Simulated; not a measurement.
## Ir_Mo in Na2MoO4 (Fd-3m), charge −2

How does the lattice of Na2MoO4 (Fd-3m) respond to Ir_Mo at charge −2, and which states lie at the filling edge? The model is a cell of 56 host atoms with 1 Mo taken out and 1 Ir put in.

Method: plane-wave PAW DFT, PBEsol; relaxation and single points of a defect supercell at fixed charge in a uniform background.

**1. The starting structure**

The cell holds 56 atoms: 16 Na, 7 Mo, 1 Ir and 32 O. Its edges and angles: a = 9.086 Å, b = 9.086 Å, c = 9.086 Å, α = 90.0°, β = 90.0°, γ = 90.0°. It derives from Na2MoO4 (space group Fd-3m). Nearest the centre at fractional (0.500, 0.500, 0.500): Ir20 at 0.00 Å, O30 at 1.77 Å, O39 at 1.77 Å, O36 at 1.77 Å, O49 at 1.77 Å, O26 at 3.74 Å, O27 at 3.74 Å, O25 at 3.74 Å. The cell carries charge −2.

The host's dielectric constants go in as inputs: 2.94 for the electrons alone, 6.43 with the ions, from a response run on this crystal (DFPT, PBEsol) at that run's own cell.

The cell's shortest repeat is 9.1 Å.

Spin is on, and the cell's moment is fixed at 1 μB.

**2. Relaxation, PBEsol**

Each atom starts 0.05 Å or so off its site in a random direction: a symmetric start keeps its symmetry, and would miss off-centre moves and Jahn–Teller distortions. Forces are taken at the zone centre alone. The cell holds 2 electrons more than the neutral one, with a uniform background that keeps it neutral on the whole. The electron count is odd, so at least one spin is unpaired; this run locks the moment at 1 μB.

Input file qm2_M1.relax_smeared/input.yaml:

```yaml
crystal:
  lattice:
    - [9.08595436, 0.0, 0.0]
    - [0.0, 9.08595436, 0.0]
    - [0.0, 0.0, 9.08595436]
  atoms:
    - { symbol: Na, position: [0.125, 0.125, 0.125] }
    - { symbol: Na, position: [0.125, 0.625, 0.625] }
    - { symbol: Na, position: [0.625, 0.125, 0.625] }
    - { symbol: Na, position: [0.625, 0.625, 0.125] }
    - { symbol: Na, position: [0.125, 0.375, 0.375] }
    - { symbol: Na, position: [0.125, 0.875, 0.875] }
    - { symbol: Na, position: [0.625, 0.375, 0.875] }
    - { symbol: Na, position: [0.625, 0.875, 0.375] }
    - { symbol: Na, position: [0.375, 0.375, 0.125] }
    - { symbol: Na, position: [0.375, 0.875, 0.625] }
    - { symbol: Na, position: [0.875, 0.375, 0.625] }
    - { symbol: Na, position: [0.875, 0.875, 0.125] }
    - { symbol: Na, position: [0.375, 0.125, 0.375] }
    - { symbol: Na, position: [0.375, 0.625, 0.875] }
    - { symbol: Na, position: [0.875, 0.125, 0.875] }
    - { symbol: Na, position: [0.875, 0.625, 0.375] }
    - { symbol: Mo, position: [0.0, 0.0, 0.5] }
    - { symbol: Mo, position: [0.0, 0.5, 0.0] }
    - { symbol: Mo, position: [0.5, 0.0, 0.0] }
    - { symbol: Mo, position: [0.5, 0.5, 0.5] }
    - { symbol: Mo, position: [0.25, 0.25, 0.75] }
    - { symbol: Mo, position: [0.25, 0.75, 0.25] }
    - { symbol: Mo, position: [0.75, 0.25, 0.25] }
    - { symbol: Mo, position: [0.75, 0.75, 0.75] }
    - { symbol: O, position: [0.36275191, 0.36275191, 0.86275191] }
    - { symbol: O, position: [0.36275191, 0.86275191, 0.36275191] }
    - { symbol: O, position: [0.86275191, 0.36275191, 0.36275191] }
    - { symbol: O, position: [0.86275191, 0.86275191, 0.86275191] }
    - { symbol: O, position: [0.38724809, 0.11275191, 0.11275191] }
    - { symbol: O, position: [0.38724809, 0.61275191, 0.61275191] }
    - { symbol: O, position: [0.88724809, 0.11275191, 0.61275191] }
    - { symbol: O, position: [0.88724809, 0.61275191, 0.11275191] }
    - { symbol: O, position: [0.11275191, 0.11275191, 0.38724809] }
    - { symbol: O, position: [0.11275191, 0.61275191, 0.88724809] }
    - { symbol: O, position: [0.61275191, 0.11275191, 0.88724809] }
    - { symbol: O, position: [0.61275191, 0.61275191, 0.38724809] }
    - { symbol: O, position: [0.11275191, 0.38724809, 0.11275191] }
    - { symbol: O, position: [0.11275191, 0.88724809, 0.61275191] }
    - { symbol: O, position: [0.61275191, 0.38724809, 0.61275191] }
    - { symbol: O, position: [0.61275191, 0.88724809, 0.11275191] }
    - { symbol: O, position: [0.13724809, 0.13724809, 0.86275191] }
    - { symbol: O, position: [0.13724809, 0.63724809, 0.36275191] }
    - { symbol: O, position: [0.63724809, 0.13724809, 0.36275191] }
    - { symbol: O, position: [0.63724809, 0.63724809, 0.86275191] }
    - { symbol: O, position: [0.13724809, 0.36275191, 0.63724809] }
    - { symbol: O, position: [0.13724809, 0.86275191, 0.13724809] }
    - { symbol: O, position: [0.63724809, 0.36275191, 0.13724809] }
    - { symbol: O, position: [0.63724809, 0.86275191, 0.63724809] }
    - { symbol: O, position: [0.38724809, 0.38724809, 0.38724809] }
    - { symbol: O, position: [0.38724809, 0.88724809, 0.88724809] }
    - { symbol: O, position: [0.88724809, 0.38724809, 0.88724809] }
    - { symbol: O, position: [0.88724809, 0.88724809, 0.38724809] }
    - { symbol: O, position: [0.36275191, 0.13724809, 0.63724809] }
    - { symbol: O, position: [0.36275191, 0.63724809, 0.13724809] }
    - { symbol: O, position: [0.86275191, 0.13724809, 0.13724809] }
    - { symbol: O, position: [0.86275191, 0.63724809, 0.63724809] }
  supercell: [1, 1, 1]
  defects: [{ substitution: { at: 19, symbol: Ir } }]
total_charge: -2
basis:
  ecutwfc: 420
  xc_grid: 2
hamiltonian:
  xc: pbesol
  pseudopotentials: { kind: paw, paw: { folder: soft_1 }, xc_functional: pbe }
kpoints:
  mp_grid: { grid: [1, 1, 1] }
magnetization:
  spin_polarized: true
  initial_magnetization: 1
  spin_locking: { lock_magnetization: hard }
scf:
  occupations: { method: fermi_dirac, width: 0.01 }
  max_iter: 80
output:
  forces: true
  charged_corrections: { epsilon: 2.94, static_epsilon: 6.43 }
relax:
  f_tol: 0.01
  max_steps: 80
  random_displacement: { amplitude: 0.05, seed: 1592 }
checkpoint:
  write: "../qm2_M1.relax_smeared.run"
  compress: false
  write_wavefunctions: true
  write_every: 100000
```

Started as:

```bash
dft run input.yaml --threads 4 --pin off --max-ram 7536MiB --backend cpu --events-out ev --progress --plain --runs-dir out
```

Numbers of over 12 decimals in the logs are rounded to 6 here.

The log of the run:

```text
[... repeated set-up lines and file paths are left out, and long positions are rounded to six places ...]
Engine: dft, aarch64-unknown-linux-gnu
Pseudopotentials: kind: paw
Pseudopotential: Na, paw, valence charge 9, recommended cutoff 420 eV (normal), soft_1/Na.paw
Pseudopotential: Mo, paw, valence charge 14, recommended cutoff 420 eV (normal), soft_1/Mo.paw
Pseudopotential: Ir, paw, valence charge 17, recommended cutoff 420 eV (normal), soft_1/Ir.paw
Pseudopotential: O, paw, valence charge 6, recommended cutoff 420 eV (normal), soft_1/O.paw
Functional definition: PBEsol
  exchange = pbesol_x
  correlation = pbesol_c
Crystal: 56 atoms, lattice volume = 750.087 Å³
Basis set: ecut = 420 eV, 14771 PW (Γ), exchange–correlation on 128×128×128 points (8 copies of the dense FFT grid, shifted against one another)
Bands: 283, of which v1, the nominal top of the filled ones, is band 227 counted from 1 (226 counted from 0)
Symmetry: 1 space group operations
k-points: 1
Non-local potential: Na, projectors of the file, l = 0: 3, l = 1: 2, l = 2: 1
Non-local potential: Mo, projectors of the file, l = 0: 3, l = 1: 2, l = 2: 2, l = 3: 1
Non-local potential: Ir, projectors of the file, l = 0: 3, l = 1: 2, l = 2: 2, l = 3: 1
Non-local potential: O, projectors of the file, l = 0: 2, l = 1: 2, l = 2: 1
PAW form: soft (Blöchl's): semilocal exchange-correlation on the pseudo side does not see the compensation charge
PAW frozen core: Na, regenerated for the run's functional, and the local potential with it (the file was generated under x = pbe(κ = 0.804, μ = 0.219515), c = pbe(β = 0.066725))
PAW frozen core: Mo, regenerated for the run's functional, and the local potential with it (the file was generated under x = pbe(κ = 0.804, μ = 0.219515), c = pbe(β = 0.066725))
PAW frozen core: Ir, regenerated for the run's functional, and the local potential with it (the file was generated under x = pbe(κ = 0.804, μ = 0.219515), c = pbe(β = 0.066725))
PAW frozen core: O, regenerated for the run's functional, and the local potential with it (the file was generated under x = pbe(κ = 0.804, μ = 0.219515), c = pbe(β = 0.066725))
PAW one-centre angular grid: Na, 110 points (default); XC on 64 Gauss nodes
PAW one-centre angular grid: Mo, 590 points (default); XC on 64 Gauss nodes
PAW one-centre angular grid: Ir, 590 points (default); XC on 64 Gauss nodes
PAW one-centre angular grid: O, 110 points (default); XC on 64 Gauss nodes
Initial density: superposition of atomic densities (chi_scale 0.1, normalization cell, long waves kept (reshape's long-wave potential 0.19 eV rms))
Starting moments: Σ|m| = 1 μB on 56 of 56 sites
Initial wavefunctions: pseudopotential atomic-orbital guess
Functional: x = pbesol(κ = 0.804, μ = 0.123457), c = pbesol(β = 0.046)
SCF iter   1: F=—  HF=-87626.607633 eV  |F-HF|=—  |Δ(HF+E_count)|=         —  Δρ=4.54e-2 (↑4.45e-2 ↓4.54e-2)  dr2=1.02e2  dr2_m=8.19e-2  M=1.000 μB ∫|m|=1.024 μB  β_m=0.30  ethr=3.10e-3  ⟨swp⟩=6.0  Hψ=2008  notcnv=0
preconditioner: auto → Kerker (q_TF=auto, 2.508 Å⁻¹)  [metal: Δε(μ)=0.020 eV  Ē_g=11.583 eV  σ=0.010 eV  W_gap=0.46  n_scr=202 (ndim 8)  ℏωp=21.9 eV  f_vac=0.000  D(μ)=39.43/eV (n_scr^D=364)]
spin=Collinear: Kerker preconditioning applied to the charge; magnetization (m = ρ↑ − ρ↓) channel mixes plain (no charge-response kernel on spin).
SCF iter   2: F=—  HF=-87635.802562 eV  |F-HF|=—  |Δ(HF+E_count)|=    9.19e0  Δρ=3.21e-2 (↑3.15e-2 ↓3.21e-2)  dr2=6.39e1  dr2_m=7.32e-2  M=1.000 μB ∫|m|=1.022 μB  β_m=0.65  ethr=3.10e-3  ⟨swp⟩=2.0  Hψ=1022  notcnv=0  defer=98
SCF iter   3: F=—  HF=-87654.785129 eV  |F-HF|=—  |Δ(HF+E_count)|=    1.90e1  Δρ=1.36e-2 (↑1.17e-2 ↓1.36e-2)  dr2=9.74e0  dr2_m=1.71e-1  M=1.000 μB ∫|m|=1.093 μB  β_m=0.75  ethr=3.10e-3  ⟨swp⟩=4.0  Hψ=1093  notcnv=0  defer=94
SCF iter   4: F=—  HF=-87653.370464 eV  |F-HF|=—  |Δ(HF+E_count)|=    1.41e0  Δρ=6.98e-3 (↑6.98e-3 ↓5.50e-3)  dr2=2.39e0  dr2_m=4.72e-2  M=1.000 μB ∫|m|=1.110 μB  β_m=0.87  ethr=2.15e-3  ⟨swp⟩=2.5  Hψ=1092  notcnv=0  defer=89
SCF iter   5: F=—  HF=-87653.651627 eV  |F-HF|=—  |Δ(HF+E_count)|=   2.81e-1  Δρ=2.96e-3 (↑2.96e-3 ↓2.70e-3)  dr2=5.53e-1  dr2_m=2.78e-3  M=1.000 μB ∫|m|=1.075 μB  β_m=0.94  ethr=5.27e-4  ⟨swp⟩=4.0  Hψ=1016  notcnv=0  defer=89
SCF iter   6: F=—  HF=-87653.552848 eV  |F-HF|=—  |Δ(HF+E_count)|=   9.88e-2  Δρ=1.80e-3 (↑1.80e-3 ↓1.42e-3)  dr2=1.25e-1  dr2_m=3.09e-3  M=1.000 μB ∫|m|=1.092 μB  β_m=0.97  ethr=1.22e-4  ⟨swp⟩=3.0  Hψ=847  notcnv=0  defer=89
SCF iter   7: F=—  HF=-87653.574405 eV  |F-HF|=—  |Δ(HF+E_count)|=         —  Δρ=1.50e-3 (↑1.50e-3 ↓1.03e-3)  dr2=4.27e-2  dr2_m=3.89e-3  M=1.000 μB ∫|m|=1.101 μB  β_m=0.97  ethr=2.76e-5  ⟨swp⟩=3.5  Hψ=1413  notcnv=0  defer=90
SCF iter   8: F=—  HF=-87653.576966 eV  |F-HF|=—  |Δ(HF+E_count)|=   2.56e-3  Δρ=1.56e-3 (↑1.56e-3 ↓6.21e-4)  dr2=4.67e-2  dr2_m=3.31e-3  M=1.000 μB ∫|m|=1.096 μB  β_m=0.76  ethr=9.43e-6  ⟨swp⟩=4.0  Hψ=1063  notcnv=0  defer=90
SCF iter   9: F=—  HF=-87653.577781 eV  |F-HF|=—  |Δ(HF+E_count)|=   8.15e-4  Δρ=3.98e-4 (↑3.98e-4 ↓1.80e-4)  dr2=3.14e-3  dr2_m=2.91e-4  M=1.000 μB ∫|m|=1.093 μB  β_m=0.75  ethr=9.43e-6  ⟨swp⟩=4.0  Hψ=1003  notcnv=0  defer=90
SCF iter  10: F=—  HF=-87653.578552 eV  |F-HF|=—  |Δ(HF+E_count)|=   7.71e-4  Δρ=1.72e-4 (↑1.72e-4 ↓9.83e-5)  dr2=6.75e-4  dr2_m=4.12e-5  M=1.000 μB ∫|m|=1.091 μB  β_m=0.72  ethr=6.92e-7  ⟨swp⟩=3.0  Hψ=958  notcnv=0  defer=90
SCF iter  11: F=—  HF=-87653.578764 eV  |F-HF|=—  |Δ(HF+E_count)|=   2.13e-4  Δρ=8.52e-5 (↑8.52e-5 ↓4.19e-5)  dr2=1.51e-4  dr2_m=1.04e-5  M=1.000 μB ∫|m|=1.090 μB  β_m=0.71  ethr=1.49e-7  ⟨swp⟩=2.0  Hψ=769  notcnv=0  defer=90
SCF iter  12: F=—  HF=-87653.578817 eV  |F-HF|=—  |Δ(HF+E_count)|=   5.28e-5  Δρ=2.91e-5 (↑2.91e-5 ↓2.00e-5)  dr2=2.05e-5  dr2_m=9.82e-7  M=1.000 μB ∫|m|=1.090 μB  β_m=0.73  ethr=3.32e-8  ⟨swp⟩=2.0  Hψ=789  notcnv=0  defer=90
SCF iter  13: F=—  HF=-87653.578829 eV  |F-HF|=—  |Δ(HF+E_count)|=   1.20e-5  Δρ=1.47e-5 (↑1.47e-5 ↓8.03e-6)  dr2=5.17e-6  dr2_m=2.28e-7  M=1.000 μB ∫|m|=1.090 μB  β_m=0.71  ethr=4.53e-9  ⟨swp⟩=2.0  Hψ=786  notcnv=0  defer=90
SCF iter  14: F=—  HF=-87653.578831 eV  |F-HF|=—  |Δ(HF+E_count)|=   2.04e-6  Δρ=6.90e-6 (↑6.90e-6 ↓3.38e-6)  dr2=9.96e-7  dr2_m=8.21e-8  M=1.000 μB ∫|m|=1.090 μB  β_m=0.68  ethr=1.14e-9  ⟨swp⟩=2.0  Hψ=927  notcnv=0  defer=90
SCF iter  15: F=—  HF=-87653.578832 eV  |F-HF|=—  |Δ(HF+E_count)|=   3.33e-7  Δρ=2.74e-6 (↑2.74e-6 ↓1.85e-6)  dr2=1.47e-7  dr2_m=6.83e-9  M=1.000 μB ∫|m|=1.090 μB  β_m=0.66  ethr=2.20e-10  ⟨swp⟩=2.0  Hψ=745  notcnv=0  defer=90
[...]
relax step   7: F+E_penalty+E_count = -87655.11886928 eV  Δ(F+E_penalty+E_count) = +5.276e-2 eV  max|allowed force component| = 6.731e-1 eV/Å  Δτ_max = 0.1053 Å  (6 SCF iters, dr2 threshold 1.00e-4 eV, rejected (line search))
relax step   8: F+E_penalty+E_count = -87655.20281780 eV  Δ(F+E_penalty+E_count) = -3.119e-2 eV  max|allowed force component| = 1.806e-1 eV/Å  Δτ_max = 0.0400 Å  (10 SCF iters, accepted)
relax step   9: F+E_penalty+E_count = -87655.18537111 eV  Δ(F+E_penalty+E_count) = +1.745e-2 eV  max|allowed force component| = 3.289e-1 eV/Å  Δτ_max = 0.0613 Å  (7 SCF iters, dr2 threshold 6.69e-6 eV, rejected (line search))
relax step  10: F+E_penalty+E_count = -87655.21757509 eV  Δ(F+E_penalty+E_count) = -1.476e-2 eV  max|allowed force component| = 3.180e-2 eV/Å  Δτ_max = 0.0304 Å  (9 SCF iters, accepted)
relax step  11: F+E_penalty+E_count = -87655.21859739 eV  Δ(F+E_penalty+E_count) = -1.022e-3 eV  max|allowed force component| = 3.225e-2 eV/Å  Δτ_max = 0.0125 Å  (8 SCF iters, accepted)
SCF iter   1: F=—  HF=-87655.217110 eV  |F-HF|=—  |Δ(HF+E_count)|=         —  Δρ=2.67e-4 (↑2.07e-4 ↓2.67e-4)  dr2=7.48e-4  dr2_m=5.50e-5  M=1.000 μB ∫|m|=1.100 μB  β_m=0.65  ethr=1.79e-6  ⟨swp⟩=4.5  Hψ=1278  notcnv=0  defer=81
SCF iter   2: F=—  HF=-87655.218815 eV  |F-HF|=—  |Δ(HF+E_count)|=   1.71e-3  Δρ=1.06e-4 (↑8.51e-5 ↓1.06e-4)  dr2=1.30e-4  dr2_m=9.23e-6  M=1.000 μB ∫|m|=1.100 μB  β_m=0.65  ethr=1.65e-7  ⟨swp⟩=2.0  Hψ=1055  notcnv=0  defer=81
SCF iter   3: F=—  HF=-87655.218806 eV  |F-HF|=—  |Δ(HF+E_count)|=   9.12e-6  Δρ=1.81e-5 (↑1.75e-5 ↓1.81e-5)  dr2=8.04e-6  dr2_m=2.36e-7  M=1.000 μB ∫|m|=1.100 μB  β_m=0.68  ethr=2.86e-8  ⟨swp⟩=2.0  Hψ=971  notcnv=0  defer=81
SCF iter   4: F=—  HF=-87655.218808 eV  |F-HF|=—  |Δ(HF+E_count)|=   2.44e-6  Δρ=7.53e-6 (↑7.53e-6 ↓6.69e-6)  dr2=1.91e-6  dr2_m=2.40e-8  M=1.000 μB ∫|m|=1.100 μB  β_m=0.84  ethr=1.78e-9  ⟨swp⟩=2.0  Hψ=1005  notcnv=0  defer=81
SCF iter   5: F=—  HF=-87655.218810 eV  |F-HF|=—  |Δ(HF+E_count)|=   1.21e-6  Δρ=2.23e-6 (↑1.99e-6 ↓2.23e-6)  dr2=1.51e-7  dr2_m=9.00e-10  M=1.000 μB ∫|m|=1.100 μB  β_m=0.92  ethr=4.22e-10  ⟨swp⟩=2.0  Hψ=1005  notcnv=0  defer=81
SCF iter   6: F=—  HF=-87655.218810 eV  |F-HF|=—  |Δ(HF+E_count)|=   2.48e-8  Δρ=1.01e-6 (↑1.01e-6 ↓9.46e-7)  dr2=2.17e-8  dr2_m=2.24e-10  M=1.000 μB ∫|m|=1.100 μB  β_m=0.88  ethr=3.33e-11  ⟨swp⟩=2.0  Hψ=1005  notcnv=0  defer=81
SCF iter   7: F=-87655.218810 eV  HF=-87655.218810 eV  |F-HF|=3.18e-8  |Δ(HF+E_count)|=   2.24e-8  Δρ=8.41e-7 (↑8.41e-7 ↓8.21e-7)  dr2=3.54e-8  dr2_m=8.87e-11  M=1.000 μB ∫|m|=1.100 μB  ethr=4.79e-12  ⟨swp⟩=1.0  Hψ=1579  notcnv=0
SCF 12 converged in 7 iterations: F = -87655.218810 eV  dr2 = 3.54e-8
relax step  12: F+E_penalty+E_count = -87655.21880955 eV  Δ(F+E_penalty+E_count) = -2.122e-4 eV  max|allowed force component| = 6.658e-3 eV/Å  Δτ_max = 0.0066 Å  (7 SCF iters, accepted)
NSCF: frozen V_eff on 1 k-points
the band table was solved once a step of the walk had ended and its energy, with any forces and stress, was formed, with the checks that follow a solve (2072 applications of the Hamiltonian). They found nothing against the state; [...]
SCF converged after 7 iterations
Stability checked in part: among states of this total moment the steps that led to this state did not find it unstable. No probe was made; neither looks for a lower state of another moment (fixed_total_moment; see scf.lower_state_search)
Magnetization: 1.0000 μB (227.0000 up, 226.0000 down)
Absolute magnetization: 1.1048 μB (∫|ρ↑−ρ↓|, with the PAW one-centre terms)
Spin contamination: 0.0051 ħ² per cell (⟨S²⟩ above its minimum at these occupations)
Per-site moments (μB) at R_I (Å): [(0.000351988, 0.973595), (8.992710251447521e-6, 0.937994), (0.0031124, 0.918890), [... 53 left out ...]
Free energy (F): -87655.218810 eV
Harris-Foulkes:  -87655.218810 eV  (|F-HF|=3.18e-8)
Internal energy: -87655.218810 eV  (E = F + TS)
E sigma→0 (E₀):  -87655.218810 eV
Entropy (-TS):   -0.000000 eV (-0.000 meV/atom)
Fermi energy:    8.214062 (↑ 8.216480, ↓ 8.164442) eV
--- Per-component energies (eV) ---
  E_band       = -5673.395919
  E_kinetic    = 10687.290181
  E_local      = -44749.070299  (includes V_loc(G=0)·N_el)
  E_nonlocal   = 7377.510319
  E_hartree    = 15396.835841
  E_xc         = -4304.259649
  E_vxc        = -5450.043084  (∫ρ·V_xc dr)
  E_paw        = -40751.007699  (= ΣΔE_a)
  E_vpaw       = -4332.779860  (= ΣTr[D̂ρ^β])
  E_aug_tail   = 0.025800  (compensation charges beyond the density's cutoff)
  E_ewald      = -31316.278065
  E_core_change = 3.734762  (= ΣΔE_core)
  E_smearing   = -0.000000  (= −TS)
  E_closure    = -0.000000  (closes the sum)
  E_deformation_potential = -27.822354  (in the stress; not in F)
  Σ components = -87655.218810   (vs F -87655.218810, Δ=0.00e0)
--- Forces (eV/Å), atoms counted from 1 ---
  atom   1  Na     0.00012505    -0.00071260    -0.00024387
  atom   2  Na     0.00036710    -0.00062985    -0.00035381
  [... 17 atoms left out ...]
  atom  20  Ir    -0.00665850     0.00616529    -0.00582038
  [... 4 atoms left out ...]
  atom  25  O     -0.00003134    -0.00196905     0.00058822
  atom  26  O      0.00019395    -0.00454089     0.00036612
  atom  27  O      0.00045704    -0.00172852     0.00008879
  [... 2 atoms left out ...]
  atom  30  O      0.00037543    -0.00053255    -0.00302460
  [... 5 atoms left out ...]
  atom  36  O     -0.00278793    -0.00008383    -0.00055056
  [... 2 atoms left out ...]
  atom  39  O      0.00242343    -0.00251202     0.00320065
  [... 3 atoms left out ...]
  atom  43  O      0.00149217    -0.00022569     0.00000471
  [... 4 atoms left out ...]
  atom  48  O      0.00029205     0.00150391     0.00007223
  atom  49  O     -0.00044014     0.00322329    -0.00029278
  [... 7 atoms left out ...]
  max |Σ_I F_I| component: 6.36e-5 eV/Å
--- Charged-cell corrections in eV (Makov–Payne, q = -2.000 e, ε = 6.430) ---
  F (periodic)     = -87655.218810  (uncorrected; the corrections below are reported, never added to it)
  E_corr1          = +1.398637  (monopole, q²α_M/2εL)
  F Makov-Payne    = -87653.820172  (F + E_corr1; no measured alignment; for a localised charge, not one spread in a band: unchecked)
  no potential alignment in this run, which stands beside a crystal: run the host's input off dft write-host-input, and read the two finished runs by dft place-levels (neither reads a slab, a wire or a sheet, whose cell leaves a vacuum)
--- Band table (eV) ---
  k-point 0 ↑: bands = ["-85.5763", "-56.2326", "-56.2325", "-56.2325", [... 275 left out ...] "14.1827", "14.1829", "14.2069", "14.3053"]
  k-point 0 ↓: bands = ["-85.4165", "-56.2341", "-56.2341", "-56.2341", [... 275 left out ...] "14.1917", "14.1919", "14.2467", "14.3213"]
--- Relaxed structure (12 steps of the walk, 10 accepted, 0 SCFs on fresh bases) ---
  F+E_penalty+E_count = -87655.21880955 eV   max|allowed force component| = 6.658e-3 eV/Å
  atoms:
    - { symbol: Na, position: [0.126504, 0.122225, 0.126848] }
    - { symbol: Na, position: [0.130415, 0.622109, 0.625434] }
    [... 17 atoms left out ...]
    - { symbol: Ir, position: [0.475653, 0.524001, 0.475976] }
    [... 4 atoms left out ...]
    - { symbol: O, position: [0.355039, 0.357580, 0.869766] }
    - { symbol: O, position: [0.364643, 0.867278, 0.364980] }
    - { symbol: O, position: [0.869472, 0.357524, 0.355332] }
    [... 2 atoms left out ...]
    - { symbol: O, position: [0.380642, 0.619007, 0.628804] }
    [... 5 atoms left out ...]
    - { symbol: O, position: [0.628488, 0.619011, 0.380986] }
    [... 2 atoms left out ...]
    - { symbol: O, position: [0.610184, 0.389423, 0.610376] }
    [... 3 atoms left out ...]
    - { symbol: O, position: [0.642111, 0.130149, 0.355337] }
    [... 4 atoms left out ...]
    - { symbol: O, position: [0.640502, 0.869431, 0.640822] }
    - { symbol: O, position: [0.380673, 0.371145, 0.380984] }
    [... 7 atoms left out ...]
```

Wall time 2.8 min (4 threads of Arm Neoverse V1, shared host); peak memory 1.6 GiB.

The steps of the relaxation:

| step | energy less that of the first step (eV) | largest force component (eV/Å) |
| --- | --- | --- |
| 1 | 0.0000 | 3.3568 |
| 2 | -1.3258 | 0.7698 |
| 3 | -1.4772 | 0.4200 |
| 4 | -1.5019 | 0.3313 |
| 5 | -1.5331 | 0.2743 |
| 6 | -1.5928 | 0.3988 |
| 7 | -1.5400 | 0.6731 |
| 8 | -1.6240 | 0.1806 |
| 9 | -1.6065 | 0.3289 |
| 10 | -1.6387 | 0.0318 |
| 11 | -1.6398 | 0.0322 |
| 12 | -1.6400 | 0.0067 |

Relaxation steps 7, 9 were tried and not accepted.

The atoms that moved most (Å, from the sites as typed, ahead of the random displacement, the mean shift of all atoms taken out):

| atom | dx | dy | dz | length |
| --- | --- | --- | --- | --- |
| Ir20 | -0.217 | 0.217 | -0.217 | 0.376 |
| Na7 | -0.079 | 0.079 | -0.177 | 0.209 |
| Na11 | -0.176 | 0.078 | -0.079 | 0.208 |
| Na3 | -0.078 | 0.175 | -0.079 | 0.208 |
| O30 | -0.056 | 0.056 | 0.147 | 0.167 |
| O36 | 0.147 | 0.056 | -0.056 | 0.167 |
| O49 | -0.056 | -0.147 | -0.056 | 0.167 |
| Mo22 | 0.084 | -0.084 | 0.084 | 0.146 |

The largest force component ends at 0.0067 eV/Å, within the tolerance of 0.01 eV/Å. The energy fell by 1.64 eV, counted from the randomly displaced start.

Neighbours of Ir20 at the end:

| atom | distance (Å) |
| --- | --- |
| O36 | 1.849 |
| O49 | 1.849 |
| O30 | 1.849 |
| O39 | 2.117 |
| Mo22 | 3.412 |
| O42 | 3.430 |
| O26 | 3.430 |
| O54 | 3.430 |

[end of part 1 of 3]

[Logs are printed without paths, hosts, clocks, repeated set-up lines and the standing remarks that a program may print on its own settings, such as how far it seeks lower states.]

[Hosts, paths, dates, database ids (printed as entryN), source tags and the programs' standing remarks are cut or masked in the printed files.]

[A defect's name tells the site on which it was built; relaxed atoms can leave that site.]

[For some hosts the program warned that the k-mesh of the response run may be too coarse for force constants and the static dielectric constant; such warnings are not shown here.]
